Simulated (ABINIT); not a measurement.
# A GW chain in ABINIT: BeSe (F-43m)

Aim: the G0W0 gap of BeSe (F-43m) on PBE, step by step.

Method: PBE and many-body steps on it, plane waves, in ABINIT 10.8.3.

The database entry behind the starting cell differs from later determinations by our own check (about 1.3 % short), so it need not match the best structure at ambient conditions.

## (1) The structure

It takes space group F-43m (No. 216, cubic). The conventional cell has a = 5.070 Å, b = 5.070 Å, c = 5.070 Å, α = 90.00°, β = 90.00°, γ = 90.00°. Be has 4 Se at 2.20 Å nearest. Nearest to Se lie 4 Be at 2.20 Å. Farther neighbours and most contacts between anions are not listed.

The cell and positions come from the Crystallography Open Database and are kept as given unless a step says otherwise.

## (2) Ground state

This step: ABINIT 10.8.3; DFT, PBE, plane waves, norm-conserving pseudopotentials.

The ground-state density comes first.

Input file run.abi:

```
acell 3*1.0 Angstrom
rprim 
  -0.000000000000 2.535000000000 2.535000000000
  2.535000000000 0.000000000000 2.535000000000
  2.535000000000 2.535000000000 -0.000000000000
ntypat 2
znucl 4 34
natom 2
typat 1 2
xred 
  0.000000000000 0.000000000000 0.000000000000
  0.250000000000 0.250000000000 0.250000000000
pp_dirpath "pseudos"
pseudos "Be.upf, Se.upf"
ecut 39
ngkpt 8 8 8
nshiftk 1
shiftk 0 0 0
kptopt 1
chksymbreak 0
nband 15
occopt 1
tolvrs 1e-10
nstep 60
prtwf 0
optforces 0
optstress 0
indata_prefix "in"
outdata_prefix "out"
tmpdata_prefix "tmp"
```

Launch:

```sh
OMP_NUM_THREADS=1 mpirun -n 4 abinit run.abi > log
```

Numbers of over 12 decimals in the logs are rounded to 6 here.

Output:

```text
.Version 10.8.3 of ABINIT. v10.8.2 released Aug 2026.

 Symmetries : space group F-4 3 m (#216); Bravais cF (face-center cubic)
================================================================================
 Values of the parameters that define the memory need of the present run
     intxc =       0    ionmov =       0      iscf =       7    lmnmax =       6
     lnmax =       6     mgfft =      40  mpssoang =       3    mqgrid =    3001
     natom =       2  nloc_mem =       1    nspden =       1   nspinor =       1
    nsppol =       1      nsym =      24    n1xccc =    2501    ntypat =       2
    occopt =       1   xclevel =       2
-    mband =          15        mffmem =           1         mkmem =           8
       mpw =        2593          nfft =       64000          nkpt =          29
================================================================================
  Rough estimation (10% accuracy) of disk space for files :
================================================================================

--------------------------------------------------------------------------------
------------- Echo of variables that govern the present computation ------------
--------------------------------------------------------------------------------
 -outvars: echo values of preprocessed input variables --------
            acell      1.8897261259E+00  1.8897261259E+00  1.8897261259E+00 Bohr

      chksymbreak           0
             ecut      3.90000000E+01 Hartree
-          fftalg         312

              ixc     -101130
              kpt      0.00000000E+00  0.00000000E+00  0.00000000E+00
                       1.25000000E-01  0.00000000E+00  0.00000000E+00
                       2.50000000E-01  0.00000000E+00  0.00000000E+00
                       3.75000000E-01  0.00000000E+00  0.00000000E+00
                       5.00000000E-01  0.00000000E+00  0.00000000E+00
                       1.25000000E-01  1.25000000E-01  0.00000000E+00
                       2.50000000E-01  1.25000000E-01  0.00000000E+00
                       3.75000000E-01  1.25000000E-01  0.00000000E+00
                       5.00000000E-01  1.25000000E-01  0.00000000E+00
   [... 18 further rows ...]
                      -3.75000000E-01  5.00000000E-01  1.25000000E-01
                      -2.50000000E-01  5.00000000E-01  2.50000000E-01
         kptrlatt        8    0    0      0    8    0      0    0    8
          kptrlen      5.41978197E+01
P           mkmem           8
            natom           2
            nband          15
            ngfft          40      40      40
             nkpt          29
            nstep          60
             nsym          24
           ntypat           2
              occ      2.000000  2.000000  2.000000  2.000000  2.000000  2.000000
                       2.000000  2.000000  2.000000  2.000000  0.000000  0.000000
[...]
optforces           0
        optstress           0
            prtwf           0
            rprim     -0.0000000000E+00  2.5350000000E+00  2.5350000000E+00
[...]
spgroup         216

           tolvrs      1.00000000E-10

             xred      0.0000000000E+00  0.0000000000E+00  0.0000000000E+00
[...]
znucl        4.00000   34.00000

================================================================================

 chkinp: Checking input parameters for consistency.

================================================================================
== DATASET  1 ==================================================================
-   mpi_nproc: 4, omp_nthreads: 1 (-1 if OMP is not activated)

--- !DatasetInfo
iteration_state: {dtset: 1, }
dimensions: {natom: 2, nkpt: 29, mband: 15, nsppol: 1, nspinor: 1, nspden: 1, mpw: 2593, }
cutoff_energies: {ecut:  39.0, pawecutdg:  -1.0, }
electrons: {nelect:   2.00000000E+01, charge:   0.00000000E+00, occopt:   1.00000000E+00, tsmear:   1.00000000E-02, }

 Real(R)+Recip(G) space primitive vectors, cartesian coordinates (Bohr,Bohr^-1):
 R(1)=  0.0000000  4.7904557  4.7904557  G(1)= -0.1043742  0.1043742  0.1043742
 R(2)=  4.7904557  0.0000000  4.7904557  G(2)=  0.1043742 -0.1043742  0.1043742
 R(3)=  4.7904557  4.7904557  0.0000000  G(3)=  0.1043742  0.1043742 -0.1043742
 Unit cell volume ucvol=  2.1986722E+02 bohr^3
 Angles (23,13,12)=  6.00000000E+01  6.00000000E+01  6.00000000E+01 degrees

 getcut: wavevector=  0.0000  0.0000  0.0000  ngfft=  40  40  40
         ecut(hartree)=     39.000   => boxcut(ratio)=   2.10025

--- Pseudopotential description ------------------------------------------------
- Be Generated using ONCVPSP code by D. R. Hamann
-  4.00000   4.00000  171031                  znucl, zion, pspdat
12 -101130 1 -1 1358                          pspcod,pspxc,lmax,lloc,mmax
     nproj     2     2     0
  pspatm : epsatm=    3.09777737
         --- l  ekb(1:nproj) -->
[...]
pspatm: atomic psp has been read  and splines computed

- Se Generated using ONCVPSP code by D. R. Hamann
- 34.00000  16.00000  171031                  znucl, zion, pspdat
12 -101130 2 -1 1214                          pspcod,pspxc,lmax,lloc,mmax
     nproj     2     2     2
  pspatm : epsatm=   29.53331881
         --- l  ekb(1:nproj) -->
[...]
2   -9.256960   -3.748206
 pspatm: atomic psp has been read  and splines computed

   6.52621923E+02                                ecore*ucvol(ha*bohr**3)
--------------------------------------------------------------------------------

_setup2: Arith. and geom. avg. npw (full set) are    2557.592    2557.566

================================================================================

--- !BeginCycle
iteration_state: {dtset: 1, }
solver: {iscf: 7, nstep: 60, nline: 4, wfoptalg: 0, }
tolerances: {tolvrs: 1.00E-10, }

     iter   Etot(hartree)      deltaE(h)  residm     vres2
 ETOT  1  -135.04807129384    -1.350E+02 1.634E+00 1.475E+01
 ETOT  2  -135.24819353415    -2.001E-01 2.658E-02 8.044E-01
 ETOT  3  -135.24826279262    -6.926E-05 2.795E-03 4.062E-02
 ETOT  4  -135.24826766623    -4.874E-06 1.796E-03 1.917E-03
 ETOT  5  -135.24826775249    -8.626E-08 6.878E-04 1.739E-04
 ETOT  6  -135.24826775883    -6.344E-09 3.722E-04 1.088E-05
 ETOT  7  -135.24826775924    -4.106E-10 1.113E-04 4.132E-07
 ETOT  8  -135.24826775927    -2.746E-11 1.184E-04 1.078E-08
 ETOT  9  -135.24826775927    -3.325E-12 7.989E-05 3.681E-10
 ETOT 10  -135.24826775927    -2.984E-12 9.624E-05 2.623E-12

 At SCF step   10       vres2   =  2.62E-12 < tolvrs=  1.00E-10 =>converged.

--- !ResultsGS
iteration_state: {dtset: 1, }
comment   : Summary of ground state results
lattice_vectors:
- [ -0.0000000,   4.7904557,   4.7904557, ]
- [  4.7904557,   0.0000000,   4.7904557, ]
- [  4.7904557,   4.7904557,  -0.0000000, ]
lattice_lengths: [   6.77473,    6.77473,    6.77473, ]
lattice_angles: [ 60.000,  60.000,  60.000, ] # degrees, (23, 13, 12)
lattice_volume:   2.1986722E+02
convergence: {deltae: -2.984E-12, res2:  2.623E-12, residm:  9.624E-05, diffor:  0.000E+00, }
etotal    :  -1.35248268E+02
entropy   :   0.00000000E+00
fermie    :   1.50479121E-01
cartesian_stress_tensor: null
pressure_GPa: null
xred      :
- [  0.0000E+00,   0.0000E+00,   0.0000E+00, Be]
- [  2.5000E-01,   2.5000E-01,   2.5000E-01, Se]
cartesian_forces: null
force_length_stats: {min: null, max: null, mean: null, }

 Integrated electronic density in atomic spheres:
 ------------------------------------------------
 Atom  Sphere_radius  Integrated_density
    1        2.00000          3.16750591
    2        2.00000         13.38085733
================================================================================

 ----iterations are completed or convergence reached----

 Mean square residual over all n,k,spin=   35.464E-08; max=  96.241E-06
 reduced coordinates (array xred) for    2 atoms
       0.000000000000      0.000000000000      0.000000000000
       0.250000000000      0.250000000000      0.250000000000
 rms dE/dt=  0.0000E+00; max dE/dt=  0.0000E+00; dE/dt below (all hartree)
    1       0.000000000000      0.000000000000      0.000000000000
    2       0.000000000000      0.000000000000      0.000000000000

 cartesian coordinates (angstrom) at end:
    1      0.000000     0.000000     0.000000
    2      1.267500     1.267500     1.267500
 length scales=  1.889726125908  1.889726125908  1.889726125908 bohr
              =  1.000000000000  1.000000000000  1.000000000000 angstroms
 prteigrs : about to open file out_EIG
 Fermi (or HOMO) energy (hartree) =   0.15048   Average Vxc (hartree)=  -0.37764
 Eigenvalues (hartree) for nkpt=  29  k points:
 kpt#   1, nband= 15, wtk=  0.00195, kpt=  0.0000  0.0000  0.0000 (reduced coord)
  -3.50874   -1.57109   -1.57109   -1.57109   -1.57081   -1.57081   -0.36727    0.15048
   0.15048    0.15048    0.32313    0.33511    0.33511    0.33511    0.60338
 prteigrs : prtvol=0 or 1, do not print more k-points.

--- !EnergyTerms
iteration_state     : {dtset: 1, }
comment             : Components of total free energy in Hartree
kinetic             :  8.70941974491425E+01
hartree             :  3.81706344595112E+01
xc                  : -2.66864368063640E+01
Ewald energy        : -7.04385117318806E+01
psp_core            :  2.96825474169109E+00
local_psp           : -1.04454119488970E+02
non_local_psp       : -6.19022863824048E+01
total_energy        : -1.35248267759274E+02
total_energy_eV     : -3.68029285309748E+03
band_energy         : -2.31190820269790E+01

== END DATASET(S) ==============================================================
================================================================================

 -outvars: echo values of variables after computation  --------
           etotal     -1.3524826776E+02
            nband          15
             nkpt          29
          spgroup         216
 [... the other variables as echoed above ...]

 Calculation completed.
```

It took 11 s on 4 MPI ranks of Arm Neoverse V2, shared host; peak memory 0.3 GiB.

Numbers from this step:

```yaml
total_energy: -3680.2929 eV
gap: 2.536 eV
k_of_the_valence_top: 0, 0, 0
k_of_the_conduction_bottom: 0.5, 0.5, 0
least_direct_gap: 4.698 eV
```

The gap is indirect, with the least direct gap 2.16 eV higher.

(Continued in part 2 of 3.)

[Paths, hosts, dates, memory and timing lines, banners, echoed tables and standing remarks are left out of the program output.]

[Logs are printed without paths, hosts, clocks, repeated set-up lines and the standing remarks that a program may print on its own settings, such as how far it seeks lower states.]

[Runs of the session that timed out or met a known fault of the program may be left out.]

[Hosts, paths, dates, database ids (printed as entryN), source tags and the programs' standing remarks are cut or masked in the printed files.]

[G0W0 gaps are taken among the corrected bands and points alone; a level outside them can change the order at an edge.]

[Where the unnamed code stands beside ABINIT at settings called matched, ABINIT's density can come from a denser mesh and the files from another edition; pairs whose starting gaps differed by over 0.03 eV were left out, so agreement reads better than it is.]
